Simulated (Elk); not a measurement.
# AgCl (Chlorargyrite): what the settings do to the optical spectrum, part 2 of 2

Settings are changed, step by step, from a base run on AgCl (Chlorargyrite). The cell comes from an older database entry, whose edges can differ from later determinations, mostly by under a per cent.

Elk 11.2.3 (patched build); DFT, LDA, all-electron APW+lo, Dirac cores, scalar-relativistic bands, independent-particle optical response without local fields.

So far. Step 9 (Functional TB-mBJ): ε∞ goes from 5.68 to 3.38 and the main peak, at 4.63 eV before, now lies at 10.2 eV, at 5.4 times the base run's time with the bands' step included (this step alone took 1.6 s, against 1.4 s).

The database entry behind the starting cell differs from later determinations by our own check (an axis about 1.4 % short against later determinations), so it need not match the best structure at ambient conditions.

## (11) Bootstrap kernel, TB-mBJ

The bootstrap kernel takes its long-range strength from the dielectric function itself, with no typed parameter.

This step: DFT, mBJ, all-electron APW+lo, Dirac cores, scalar-relativistic bands, linear-response TDDFT with the bootstrap kernel, optical limit (Elk 11.2.3 (patched build)).

elk.in

```
tasks
  320

fxctype
  210

gmaxrf
  2.0

optcomp
  1 1

xctype
  100 208 12

metagga
  .true.

nempty
  12

lorbcnd
  .true.

rgkmax
  7.0

swidth
  0.0055124

wplot
  400 100 0
  0.0 0.58799

sppath
  './'

avec
  0.000000000000 5.168400950851 5.168400950851
  5.168400950851 0.000000000000 5.168400950851
  5.168400950851 5.168400950851 0.000000000000

atoms
  2
  'Ag.in'
  1
  0.000000000000 0.000000000000 0.000000000000   0.000 0.000 0.000
  'Cl.in'
  1
  0.500000000000 0.500000000000 0.500000000000   0.000 0.000 0.000

ngridk
  10 10 10
```

Launch:

```
> OMP_NUM_THREADS=4 elk
```

Numbers of over 12 decimals in the logs are rounded to 6 here.

The program printed:

```text
┌─────────────────────────────────┐
│ Elk code version 11.2.3 started │
└─────────────────────────────────┘

Info(readinput): parameters set by metagga option
 lmaxi : 2
 gmaxvr :    16.00000000
 nrmtscf :    3.000000000
 msmgmt : 4
 epspot :    1000000.000
 epsengy :   0.1000000000E-05
 rminall :   0.1000000000E-04

┌────────────────────┐
│ Current task : 320 │
└────────────────────┘
Info(tddftlr): done 10 bootstrap iterations
 head of matrix v⁻¹⸍² f_xc v⁻¹⸍² :   0.2326027298
  multiplied by -4π gives α :   -2.922972108

Info(tddftlr):
 Dielectric tensor written to EPSILON_TDDFT_ij.OUT
 Inverse written to EPSINV_TDDFT_ij.OUT
 Macroscopic part written to EPSM_TDDFT_ij.OUT
 for components
  i = 1, j = 1

 Faraday angle parameters Δδ and Δβ written to FARADAY.OUT
 MOKE Kerr angle written to KERR_TDDFT.OUT
 Magnetic linear dichroism (MLD) spectrum written to MLD.OUT

 Note that the q-vector is zero and therefore the head of the
 tensor is a 3 × 3 matrix and the wings are 3 × ngrf matrices

┌──────────────────┐
│ Elk code stopped │
└──────────────────┘
```

It took 3.1 min on 4 threads of Arm Neoverse V1, shared host; peak memory 0.1 GiB.

This step gave:

```
electronic dielectric constant ε∞, mean over x, y and z (by symmetry where fewer were run) : 3.678
main peak of Im epsilon, first axis                                                        : 6.148 eV
```

TB-mBJ gaps from this build of Elk lie 0.1 to 0.25 eV off published all-electron values in test cases.

The runs together. The Im ε by photon energy; read off at these points:

```tsv
photon energy (eV)	RPA with local fields, TB-mBJ	bootstrap kernel, TB-mBJ
0.50	0.00411	0.00674
1.00	0.00848	0.0139
1.50	0.0134	0.0222
2.00	0.0193	0.0325
2.50	0.0268	0.0461
3.00	0.0372	0.0660
3.50	0.0531	0.0986
4.00	0.0817	0.162
4.50	0.154	0.344
5.00	0.703	1.95
5.50	1.28	3.23
6.00	2.23	5.46
6.16	2.88	6.25
6.50	3.74	5.17
7.00	2.80	3.38
7.50	2.14	2.94
8.00	2.53	3.31
8.50	2.12	2.86
8.72	2.59	3.29
9.00	2.26	3.05
9.50	3.15	3.97
9.56	3.24	3.99
10.00	3.49	3.67
10.44	3.58	3.36
10.50	3.54	3.25
11.00	3.16	2.74
11.50	2.22	1.82
12.00	1.79	1.54
12.50	1.79	1.69
13.00	1.86	1.76
13.50	1.83	1.77
14.00	2.15	1.94
14.50	1.77	1.56
15.00	1.56	1.38
15.50	1.46	1.18
```

Against “RPA with local fields, TB-mBJ”: ε∞ goes from 3.10 to 3.68 and the main peak goes from 6.48 to 6.15 eV, at about the same cost with the bands' step included (this step alone took 3.1 min, against 3.1 min).

## (12) Ground state with TB-mBJ and spin-orbit coupling

This step: DFT, mBJ, all-electron APW+lo, Dirac cores, scalar-relativistic bands with second-variational spin-orbit coupling, ground state (Elk 11.2.3 (patched build)).

elk.in, as its differences from that of step 11:

```diff
@@ -1,12 +1,4 @@
 tasks
-  320
-
-fxctype
-  210
-
-gmaxrf
-  2.0
-
-optcomp
-  1 1
+  1
+  120
 
@@ -27,8 +19,16 @@
 
+spinorb
+  .true.
+
+cmagz
+  .true.
+
 swidth
-  0.0055124
+  0.0018375
 
-wplot
-  400 100 0
-  0.0 0.58799
+maxscl
+  100
+
+epsengy
+  1e-05
```

Launch:

```
> OMP_NUM_THREADS=4 elk
```

The program printed:

```text

  species : 2 (Cl)
   atom 1                    :   0.1268892600E-24
 total in muffin-tins        :  -0.6625949508E-24
 total moment                :  -0.8641607289E-24

Tran-Blaha '09 constant c :    1.352741142

RMS change in Kohn-Sham potential (target) :   0.1288101639     (   1000000.000    )
Absolute change in total energy (target)   :   0.5033933630E-03 (  0.1000000000E-04)

[... 10 loops left out ...]

┌──────────────────┐
│ Loop number : 13 │
└──────────────────┘

Energies :
 Fermi                       :     0.191207
[...]
total in muffin-tins        :    61.70948461
 total calculated charge     :    63.99969848
 total charge                :    64.00000000
 error                       :   0.3015170229E-03

Moments :
 interstitial                :  -0.2844365231E-22
 muffin-tins
  species : 1 (Ag)
   atom 1                    :   0.3360768695E-24
  species : 2 (Cl)
   atom 1                    :  -0.7140036856E-25
 total in muffin-tins        :   0.2646765010E-24
 total moment                :  -0.2817897581E-22

Tran-Blaha '09 constant c :    1.352820544

┌──────────────────────────────┐
│ Self-consistent loop stopped │
└──────────────────────────────┘

Wrote STATE.OUT
[key lines of the parts left out:]
total energy                :     -5600.5610731652
```

The job ended after 2.3 min (4 threads; peak memory 0.47 GiB).

Numbers from this step:

```
Fermi energy           : 5.203 eV
gap on the k-mesh      : 3.017 eV
direct gap on the mesh : 4.836 eV
total moment           : -2.82e-23 μB
```

With TB-mBJ and spin-orbit coupling the gap on the mesh is 3.02 eV, against 0.60 eV in the first ground state.

## (13) Spin-orbit coupling, TB-mBJ

Does spin-orbit coupling matter here? It needs spinor wave functions, so it costs several times more.

This step: DFT, mBJ, all-electron APW+lo, Dirac cores, scalar-relativistic bands with second-variational spin-orbit coupling, independent-particle optical response without local fields (Elk 11.2.3 (patched build)).

elk.in, as its differences from that of step 12:

```diff
@@ -1,4 +1,6 @@
 tasks
-  1
-  120
+  121
+
+optcomp
+  1 1
 
@@ -26,9 +28,7 @@
 swidth
-  0.0018375
+  0.0055124
 
-maxscl
-  100
-
-epsengy
-  1e-05
+wplot
+  400 100 0
+  0.0 0.58799
```

Launch:

```
> OMP_NUM_THREADS=4 elk
```

The program printed:

```text
┌─────────────────────────────────┐
│ Elk code version 11.2.3 started │
└─────────────────────────────────┘

Info(readinput): parameters set by metagga option
 lmaxi : 2
 gmaxvr :    16.00000000
 nrmtscf :    3.000000000
 msmgmt : 4
 epspot :    1000000.000
 epsengy :   0.1000000000E-05
 rminall :   0.1000000000E-04

┌────────────────────┐
│ Current task : 121 │
└────────────────────┘

Warning(chksvso): spin-orbit splittings by the second variation are low [figures from our tests cut]: local-orbitals by j (lorbdm 7 and 8, zora) mend levels alone

Info(dielectric):
 dielectric tensor written to EPSILON_ij.OUT
 optical conductivity written to SIGMA_ij.OUT
 for components
  i = 1, j = 1

┌──────────────────┐
│ Elk code stopped │
└──────────────────┘
```

Run time: 5.1 s. Hardware: 4 threads; peak memory 0.05 GiB; 20 s of CPU time.

Numbers from this step:

| Property | Result |
| --- | --- |
| electronic dielectric constant ε∞, mean over x, y and z (by symmetry where fewer were run) | 3.385 |
| main peak of Im epsilon, first axis | 10.42 eV |

TB-mBJ gaps from this build of Elk lie 0.1 to 0.25 eV off published all-electron values in test cases.

The runs together. Table of Im ε by photon energy; read off at these points:

```tsv
photon energy (eV)	functional TB-mBJ	spin-orbit coupling, TB-mBJ
0.00	0	0
0.50	0.00454	0.00456
1.00	0.00935	0.00939
1.50	0.0147	0.0148
2.00	0.0211	0.0212
2.50	0.0292	0.0294
3.00	0.0402	0.0406
3.50	0.0568	0.0575
4.00	0.0859	0.0876
4.50	0.157	0.165
5.00	0.680	0.711
5.50	1.24	1.25
6.00	2.25	2.40
6.50	3.87	3.65
7.00	2.99	2.98
7.50	2.34	2.29
8.00	2.93	3.07
8.50	2.45	2.49
9.00	2.77	2.79
9.50	4.09	4.11
10.00	4.62	4.62
10.16	4.67	4.62
10.40	4.53	4.68
10.50	4.44	4.54
11.00	4.05	3.78
11.50	2.78	2.98
12.00	2.56	2.57
12.40	3.05	3.01
12.50	2.97	3.00
13.00	2.86	2.89
13.50	2.85	2.82
14.00	2.34	2.35
14.50	1.85	1.82
15.00	1.58	1.58
15.50	1.23	1.21
```

Against “functional TB-mBJ”: ε∞ stays at 3.38 and the main peak goes from 10.2 to 10.4 eV, at 3.3 times that run's time with the bands' step included (this step alone took 5.1 s, against 1.6 s).

## (14) Runs side by side

Times include the step that made the bands; memory is that of the last step alone.

Times are for 4 threads of Arm Neoverse V1, shared host. The runs compared:

```tsv
no.	run	electronic dielectric constant ε∞, mean over x, y and z (by symmetry where fewer were run)	main peak of Im epsilon, first axis (eV)	time	memory (GiB)
1	independent particles	5.683	4.625	8 s	0.03
2	RPA with local fields	5.379	4.627	1.9 min	0.05
3	bootstrap kernel	6.117	4.344	1.9 min	0.05
4	functional PBE	5.243	4.809	11 s	0.03
5	functional TB-mBJ	3.382	10.16	43 s	0.05
6	RPA with local fields, TB-mBJ	3.103	6.480	3.8 min	0.1
7	bootstrap kernel, TB-mBJ	3.678	6.148	3.8 min	0.1
8	spin-orbit coupling, TB-mBJ	3.385	10.42	2.4 min	0.05
```

## (15) What came out

| Property | Result |
| --- | --- |
| electronic dielectric constant ε∞, mean over x, y and z (by symmetry where fewer were run) (independent particles) | 5.68 |
| main peak of Im epsilon, first axis | 4.63 eV |

What this shows: ε∞ moves most in “RPA with local fields, TB-mBJ” (-45 %), “functional TB-mBJ” (-40 %) and “bootstrap kernel, TB-mBJ, local fields included” (-35 %). It changes by under 1 % in “spin-orbit coupling, TB-mBJ, against functional TB-mBJ”. On the mesh the gap is 0.60 eV and the least direct gap 3.01 eV, so on this mesh the band edges lie at different points. With PBE the gap on the mesh is 0.88 eV, against 0.60 eV in the first ground state. With TB-mBJ the gap on the mesh is 3.07 eV, against 0.60 eV in the first ground state. With TB-mBJ and spin-orbit coupling the gap on the mesh is 3.02 eV, against 0.60 eV in the first ground state. Across the runs of step 14 the electronic dielectric constant ε∞, mean over x, y and z (by symmetry where fewer were run) runs from 3.10 (RPA with local fields, TB-mBJ) to 6.12 (bootstrap kernel), while the wall time spans a factor of 29. In the base spectrum excitons and phonon-assisted transitions are missing, and so are local fields; LDA gaps are as a rule too small, which pulls the onset down and ε∞ up. Long-range and bootstrap kernels model the attraction of electron and hole only roughly. The sum runs over mesh points, so small or evenly spaced maxima can still be ripples of the mesh.

[Machine, clock and banner lines and Python warnings are left out of the logs.]

[Logs are printed without paths, hosts, clocks, repeated set-up lines and the standing remarks that a program may print on its own settings, such as how far it seeks lower states.]

[Hosts, paths, dates, database ids (printed as entryN), source tags and the programs' standing remarks are cut or masked in the printed files.]
